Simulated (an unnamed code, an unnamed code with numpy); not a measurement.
# YbI2: photoexcited carriers and the lattice, part 2 of 2

What does a dense electron–hole plasma do to the lattice of YbI2? The cell was relaxed beforehand at this level; its volume lies 13.3 % under that of the starting entry.

unnamed code; DFT PBEsol, scalar-relativistic, plane waves, PAW.

So far. Step 3 (Self-consistent run, excited electrons 0 e/cell): At this level the gap is 0.70 eV on the k-mesh of the self-consistent run, which can miss the band edges. The relaxed cell has a = 4.356, c = 7.108 Å (conventional setting).

### 4. Phonons, excited electrons 0 e/cell

Small displacements give forces, and their differences give the force constants; the supercell sets the range that they can have.

input.yaml reads:

```yaml
crystal:
  lattice:
    - [4.3564703769, 0.0, 0.0]
    - [-2.1782351885, 3.7728140173, 0.0]
    - [0.0, 0.0, 7.1081518938]
  atoms:
    - { symbol: Yb, position: [0.0, 0.0, 0.0] }
    - { symbol: I, position: [0.3333333333, 0.6666666667, 0.749095913] }
    - { symbol: I, position: [0.6666666667, 0.3333333333, 0.250904087] }
kpoints:
  mp_grid: { grid: [9, 9, 6] }
hamiltonian:
  xc: pbesol
scf:
  occupations: { method: fermi_dirac, width: 0.026 }
  n_extra_bands: 9
output:
  eigenvalues: true
phonons:
  method: fd
  supercell: [1, 1, 1]
```

Started as:

```console
$ dft run input.yaml --threads 4 --pin off --max-ram 8192MiB --backend cpu --events-out ev --progress --plain --runs-dir out
```

Numbers of over 12 decimals in the logs are rounded to 6 here.

Log:

```text
[...]
Crystal: 3 atoms, lattice volume = 116.831 Å³
Basis set: ecut = 420 eV, 2297 PW (Γ), exchange–correlation on 60×60×96 points (8 copies of the dense FFT grid, shifted against one another)
Bands: 38, of which v1, the nominal top of the filled ones, is band 29 counted from 1 (28 counted from 0)
Symmetry: 12 space group operations
k-points: 62 of 486
[...]
SCF iter   1: F=—  HF=-28545.599078 eV  |F-HF|=—  |Δ(HF+E_count)|=         —  Δρ=2.21e-3  dr2=8.19e-3  ethr=1.77e-3  ⟨swp⟩=6.8  Hψ=10256  notcnv=0  defer=20
[...]
SCF iter  13: F=-28545.589750 eV  HF=-28545.589750 eV  |F-HF|=1.09e-11  |Δ(HF+E_count)|=  8.00e-11  Δρ=8.11e-8  dr2=1.11e-11  ethr=1.00e-12  ⟨swp⟩=11.8  Hψ=12264  notcnv=0
SCF 1 converged in 13 iterations: F = -28545.589750 eV  dr2 = 1.11e-11
[...]
Symmetry: 2 space group operations
k-points: 140 of 486 (time reversal used)
[...]
SCF iter  10: F=-28545.589737 eV  HF=-28545.589737 eV  |F-HF|=0.00e0  |Δ(HF+E_count)|=  7.28e-12  Δρ=3.05e-8  dr2=1.31e-12  ethr=1.00e-12  ⟨swp⟩=6.8  Hψ=26489  notcnv=0
SCF 2 converged in 10 iterations: F = -28545.589737 eV  dr2 = 1.31e-12
[...]
SCF iter   9: F=-28545.589742 eV  HF=-28545.589742 eV  |F-HF|=3.64e-12  |Δ(HF+E_count)|=  1.46e-11  Δρ=4.16e-8  dr2=3.00e-12  ethr=1.00e-12  ⟨swp⟩=7.0  Hψ=28210  notcnv=0
SCF 3 converged in 9 iterations: F = -28545.589742 eV  dr2 = 3.00e-12
[...]
SCF iter   5: F=-28545.589742 eV  HF=-28545.589742 eV  |F-HF|=7.28e-12  |Δ(HF+E_count)|=  1.09e-11  Δρ=4.03e-8  dr2=2.95e-12  ethr=1.00e-12  ⟨swp⟩=6.3  Hψ=26072  notcnv=0
SCF 4 converged in 5 iterations: F = -28545.589742 eV  dr2 = 2.95e-12
SCF converged after 13 iterations
Free energy (F): -28545.589750 eV
[...]
Internal energy: -28545.589750 eV  (E = F + TS)
E sigma→0 (E₀):  -28545.589750 eV
Entropy (-TS):   -0.000000 eV (-0.000 meV/atom)
Fermi energy:    8.858105 eV
[...]
--- Band table (eV; the first three rows and the last of 62) ---
  k-point 0: bands = [... 25 lower, 8.3933, 8.4650, 8.4724, 8.4724, 9.7619, 10.5315, 10.6060, 10.6060, ... 5 higher]
  k-point 1: bands = [... 25 lower, 8.3933, 8.4504, 8.4699, 8.4699, 9.9679, 10.5885, 10.5885, 10.6174, ... 5 higher]
  k-point 2: bands = [... 25 lower, 8.3933, 8.4351, 8.4652, 8.4652, 10.1136, 10.5542, 10.5542, 11.0601, ... 5 higher]
  k-point 61: bands = [... 25 lower, 8.3586, 8.3785, 8.3785, 8.3853, 10.8667, 10.8667, 11.1302, 12.7022, ... 5 higher]
--- Phonons: 3 displaced members + reference (amplitude 0.0025 Å, Σ member SCF iterations 24) ---
  symmetry images taken by strict's conditions (phonons.symmetry_images: auto; settled by no image being taken that strict refuses)
  ASR residual: 3.395e-4 → 0.000e0 eV/Å²; symmetrization residual: 1.009e-4 eV/Å²
  largest component of a force at the reference: 8.8e-6 eV/Å
  ASR residual per site (eV/Å²): 3.39e-4 1.65e-4 1.65e-4
  Γ frequencies (cm⁻¹): 0.00 0.00 0.00 74.76 74.76 95.40 95.40 95.55 124.84
  density of states and harmonic sums: on the 16×16×9 q-mesh, interpolated from the force constants of a 1×1×1 supercell (no non-analytic term)
  largest difference from the sums on the solved wave vectors: F 7.22e-1 eV, S 9.80e-4 and C_V 2.58e-4 eV/K
  zero-point energy: 0.041615 eV/cell   skipped modes (ω ≤ 0): 3   left out of the sums: 1.45e-4 of the cell's modes: C_V's classical limit lies that fraction below 3 k_B per atom; for a crystal, a wire or a layer, F and S can be off by more, and a phonons.interpolated_qmesh denser along its periods is the remedy for the sampling
```

Run time: 41 s. Hardware: 4 threads of Arm Neoverse V2, shared host; peak memory 0.81 GiB.

This step gave:

* point group: -3m

### 5. Self-consistent run, excited carriers

input.yaml, the sections that differ from step 4:

```yaml
scf:
  occupations: { method: fermi_dirac, width: 0.026, conduction_electrons: 0.03 }
  n_extra_bands: 9
output:
  forces: true
  stress: true
  eigenvalues: true
  populations: true
# crystal, kpoints, hamiltonian: as in step 4
# phonons: removed
```

Log:

```text
[...]
Crystal: 3 atoms, lattice volume = 116.831 Å³
Basis set: ecut = 420 eV, 2297 PW (Γ), exchange–correlation on 60×60×96 points (8 copies of the dense FFT grid, shifted against one another)
Bands: 39, of which v1, the nominal top of the filled ones, is band 29 counted from 1 (28 counted from 0)
Symmetry: 12 space group operations
[...]
k-points: 62 of 486
[...]
k-point 2: bands = [... 25 lower, 8.2823, 8.3226, 8.3539, 8.3539, 10.1019, 10.5355, 10.5355, 11.0541, ... 6 higher]
  k-point 61: bands = [... 25 lower, 8.2455, 8.2667, 8.2667, 8.2753, 10.8516, 10.8516, 11.1094, 12.6905, ... 6 higher]
--- Löwdin populations: 3 sites ---
  site symbol       q [e]
     0     Yb     23.9833
     1      I     16.9589
     2      I     16.9589
  spilling = 0.001705 (of n_electrons = 58.000000)
[key lines of the parts left out:]
SCF converged after 10 iterations
Free energy (F): -28545.571256 eV
Fermi energy:    8.803224 (holes 8.440109, electrons 9.166339) eV
P = ⅓ Tr σ = -0.0680 GPa (-0.680 kbar)
```

Run time: 5.5 s. Hardware: 4 threads; peak memory 0.55 GiB; 21 s of CPU time.

### 6. Phonons, excited electrons 0.03 e/cell

Changes to input.yaml since step 5:

```diff
@@ -17,5 +17,5 @@
 output:
-  forces: true
-  stress: true
   eigenvalues: true
-  populations: true
+phonons:
+  method: fd
+  supercell: [1, 1, 1]
```

Log:

```text
[...]
Crystal: 3 atoms, lattice volume = 116.831 Å³
Basis set: ecut = 420 eV, 2297 PW (Γ), exchange–correlation on 60×60×96 points (8 copies of the dense FFT grid, shifted against one another)
Bands: 39, of which v1, the nominal top of the filled ones, is band 29 counted from 1 (28 counted from 0)
Symmetry: 12 space group operations
k-points: 62 of 486
[...]
k-point 61: bands = [... 25 lower, 8.2457, 8.2668, 8.2668, 8.2755, 10.8516, 10.8516, 11.1094, 12.6904, ... 6 higher]
[...]
ASR residual: 4.964e-4 → 0.000e0 eV/Å²; symmetrization residual: 6.570e-5 eV/Å²
  largest component of a force at the reference: 1.2e-3 eV/Å
  ASR residual per site (eV/Å²): 4.96e-4 2.55e-5 2.55e-5
  Γ frequencies (cm⁻¹): 0.00 0.00 0.00 74.67 74.67 95.79 96.37 96.37 125.75
[...]
[key lines of the parts left out:]
SCF converged after 13 iterations
Free energy (F): -28545.571257 eV
Fermi energy:    8.803300 (holes 8.440292, electrons 9.166308) eV
```

Wall time 46 s (4 threads); peak memory 0.81 GiB; 3 min of CPU time.

### 7. Self-consistent run, excited carriers

input.yaml, the sections that differ from step 6:

```yaml
scf:
  occupations: { method: fermi_dirac, width: 0.026, conduction_electrons: 0.12 }
  n_extra_bands: 9
output:
  forces: true
  stress: true
  eigenvalues: true
  populations: true
# crystal, kpoints, hamiltonian: as in step 6
# phonons: removed
```

Log:

```text
[...]
Crystal: 3 atoms, lattice volume = 116.831 Å³
Basis set: ecut = 420 eV, 2297 PW (Γ), exchange–correlation on 60×60×96 points (8 copies of the dense FFT grid, shifted against one another)
Bands: 39, of which v1, the nominal top of the filled ones, is band 29 counted from 1 (28 counted from 0)
Symmetry: 12 space group operations
[...]
k-points: 62 of 486
[...]
k-point 2: bands = [... 25 lower, 7.9157, 7.9566, 7.9918, 7.9918, 10.0642, 10.4764, 10.4764, 11.0360, ... 6 higher]
  k-point 61: bands = [... 25 lower, 7.8767, 7.9015, 7.9015, 7.9131, 10.8048, 10.8048, 11.0445, 12.6528, ... 6 higher]
--- Löwdin populations: 3 sites ---
  site symbol       q [e]
     0     Yb     23.9942
     1      I     16.9529
     2      I     16.9529
  spilling = 0.001725 (of n_electrons = 58.000000)
[key lines of the parts left out:]
SCF converged after 11 iterations
Free energy (F): -28545.484675 eV
Fermi energy:    8.637387 (holes 8.039121, electrons 9.235652) eV
P = ⅓ Tr σ = -0.3053 GPa (-3.053 kbar)
```

Run time: 5.6 s. Hardware: 4 threads; peak memory 0.55 GiB; 21 s of CPU time.

### 8. Phonons, excited electrons 0.12 e/cell

Changes to input.yaml since step 7:

```diff
@@ -17,5 +17,5 @@
 output:
-  forces: true
-  stress: true
   eigenvalues: true
-  populations: true
+phonons:
+  method: fd
+  supercell: [1, 1, 1]
```

Log:

```text
[...]
Crystal: 3 atoms, lattice volume = 116.831 Å³
Basis set: ecut = 420 eV, 2297 PW (Γ), exchange–correlation on 60×60×96 points (8 copies of the dense FFT grid, shifted against one another)
Bands: 39, of which v1, the nominal top of the filled ones, is band 29 counted from 1 (28 counted from 0)
Symmetry: 12 space group operations
k-points: 62 of 486
[...]
k-point 61: bands = [... 25 lower, 7.8768, 7.9016, 7.9016, 7.9131, 10.8048, 10.8048, 11.0445, 12.6527, ... 6 higher]
[...]
ASR residual: 3.027e-4 → 0.000e0 eV/Å²; symmetrization residual: 6.592e-5 eV/Å²
  largest component of a force at the reference: 1.1e-2 eV/Å
  ASR residual per site (eV/Å²): 3.03e-4 1.58e-4 1.58e-4
  Γ frequencies (cm⁻¹): 0.00 0.00 0.00 75.24 75.24 96.46 99.28 99.28 128.14
[...]
[key lines of the parts left out:]
SCF converged after 15 iterations
Free energy (F): -28545.484675 eV
Fermi energy:    8.637421 (holes 8.039198, electrons 9.235643) eV
```

Wall time 45 s (4 threads); peak memory 0.81 GiB.

### 9. Self-consistent run, excited carriers

input.yaml, the sections that differ from step 8:

```yaml
scf:
  occupations: { method: fermi_dirac, width: 0.026, conduction_electrons: 0.3 }
  n_extra_bands: 9
output:
  forces: true
  stress: true
  eigenvalues: true
  populations: true
# crystal, kpoints, hamiltonian: as in step 8
# phonons: removed
```

Log:

```text
[...]
Crystal: 3 atoms, lattice volume = 116.831 Å³
Basis set: ecut = 420 eV, 2297 PW (Γ), exchange–correlation on 60×60×96 points (8 copies of the dense FFT grid, shifted against one another)
Bands: 39, of which v1, the nominal top of the filled ones, is band 29 counted from 1 (28 counted from 0)
Symmetry: 12 space group operations
[...]
k-points: 62 of 486
[...]
k-point 2: bands = [... 25 lower, 7.0818, 7.1315, 7.1846, 7.1846, 9.9800, 10.3474, 10.3474, 10.9980, ... 6 higher]
  k-point 61: bands = [... 25 lower, 7.0490, 7.0746, 7.0746, 7.0902, 10.7049, 10.7049, 10.9059, 12.5706, ... 6 higher]
--- Löwdin populations: 3 sites ---
  site symbol       q [e]
     0     Yb     24.0151
     1      I     16.9378
     2      I     16.9378
  spilling = 0.001884 (of n_electrons = 58.000000)
[key lines of the parts left out:]
SCF converged after 18 iterations
Free energy (F): -28545.179948 eV
Fermi energy:    8.270167 (holes 7.192046, electrons 9.348288) eV
P = ⅓ Tr σ = -0.8765 GPa (-8.765 kbar)
```

Elapsed: 7 s, on 4 threads; peak memory 0.55 GiB.

### 10. Phonons, excited electrons 0.3 e/cell

Changes to input.yaml since step 9:

```diff
@@ -17,5 +17,5 @@
 output:
-  forces: true
-  stress: true
   eigenvalues: true
-  populations: true
+phonons:
+  method: fd
+  supercell: [1, 1, 1]
```

Log:

```text
[...]
Crystal: 3 atoms, lattice volume = 116.831 Å³
Basis set: ecut = 420 eV, 2297 PW (Γ), exchange–correlation on 60×60×96 points (8 copies of the dense FFT grid, shifted against one another)
Bands: 39, of which v1, the nominal top of the filled ones, is band 29 counted from 1 (28 counted from 0)
Symmetry: 12 space group operations
k-points: 62 of 486
[...]
k-point 61: bands = [... 25 lower, 7.0489, 7.0745, 7.0745, 7.0901, 10.7049, 10.7049, 10.9059, 12.5706, ... 6 higher]
[...]
ASR residual: 2.522e-4 → 0.000e0 eV/Å²; symmetrization residual: 1.411e-4 eV/Å²
  largest component of a force at the reference: 5.5e-2 eV/Å
  ASR residual per site (eV/Å²): 1.85e-4 2.52e-4 2.52e-4
  Γ frequencies (cm⁻¹): 0.00 0.00 0.00 75.49 75.49 97.17 103.84 103.84 131.12
[...]
[key lines of the parts left out:]
SCF converged after 21 iterations
Free energy (F): -28545.179948 eV
Fermi energy:    8.270121 (holes 7.191953, electrons 9.348289) eV
```

Run time: 54 s. Hardware: 4 threads; peak memory 0.82 GiB.

### 11. The series

This step: DFT PBEsol, scalar-relativistic, plane waves, PAW (unnamed code with numpy post-processing).

At the cell of the ground state; adiabatic phonons, no LO-TO term. Series, by row:

```tsv
x electrons a cell held in the conduction bands (e/cell)	carriers (cm^-3)	pressure change (GPa)	gap between the band sets (eV)	Fermi level - valence top (eV)	largest force component (eV/Å)	highest Γ mode (cm⁻¹)	lowest optical Γ mode (cm⁻¹)	lowest mode off Γ (cm⁻¹)
0	0	0	0.7029	-	1.00e-4	124.8	74.8	-
0.03	2.57e20	-0.067	0.802	-	0.0012	125.8	74.7	-
0.12	1.03e21	-0.305	1.126	-	0.0107	128.1	75.2	-
0.3	2.57e21	-0.876	1.848	-	0.0548	131.1	75.5	-
```

Table of frequency by x electrons a cell held in the conduction bands:

```tsv
x electrons a cell held in the conduction bands (e/cell)	highest Γ mode (cm⁻¹)	lowest optical Γ mode (cm⁻¹)
0.000	125	74.8
0.030	126	74.7
0.120	128	75.2
0.300	131	75.5
```

### 12. Summary of results

```
x electrons a cell held in the conduction bands (e/cell), first and last : 0 and 0.3
carriers (cm^-3), first and last                                         : 0 and 2.57e21
pressure change (GPa), first and last                                    : 0 and -0.876
gap between the band sets (eV), first and last                           : 0.7029 and 1.848
largest force component (eV/Å), first and last                           : 1.00e-4 and 0.0548
highest Γ mode (cm⁻¹), first and last                                    : 124.8 and 131.1
lowest optical Γ mode (cm⁻¹), first and last                             : 74.8 and 75.5
```

What this shows: With 0.3 excited electrons a cell the highest zone-centre frequency rises by 5.0 %. The highest zone-centre frequency goes from 125 to 131 cm⁻¹ at the last point. At the last point the carriers lower the mean pressure on the clamped cell by 0.9 GPa. Frequencies are ranked by size, not followed by pattern, so where modes cross a single mode can soften far more than these figures show. In the members of the series only the zone centre was solved for the phonons. The ions stay at their ground-state places. The gap column is the Kohn–Sham value and leaves out the change in screened exchange among the carriers. Electrons and holes keep separate Fermi levels, as after a light pulse and before recombination. Spin–orbit coupling is left out, which can shift and split bands of the heavier elements. The run has no spin, although the cell holds d or f elements that can carry moments. If the crystal is layered, the relaxed spacing and all that follows from it lack the dispersion forces that bind the layers.

[Launcher and loader lines and one remark on files are left out of these logs.]

[Logs are printed without paths, hosts, clocks, repeated set-up lines and the standing remarks that a program may print on its own settings, such as how far it seeks lower states.]

[Hosts, paths, dates, database ids (printed as entryN), source tags and the programs' standing remarks are cut or masked in the printed files.]
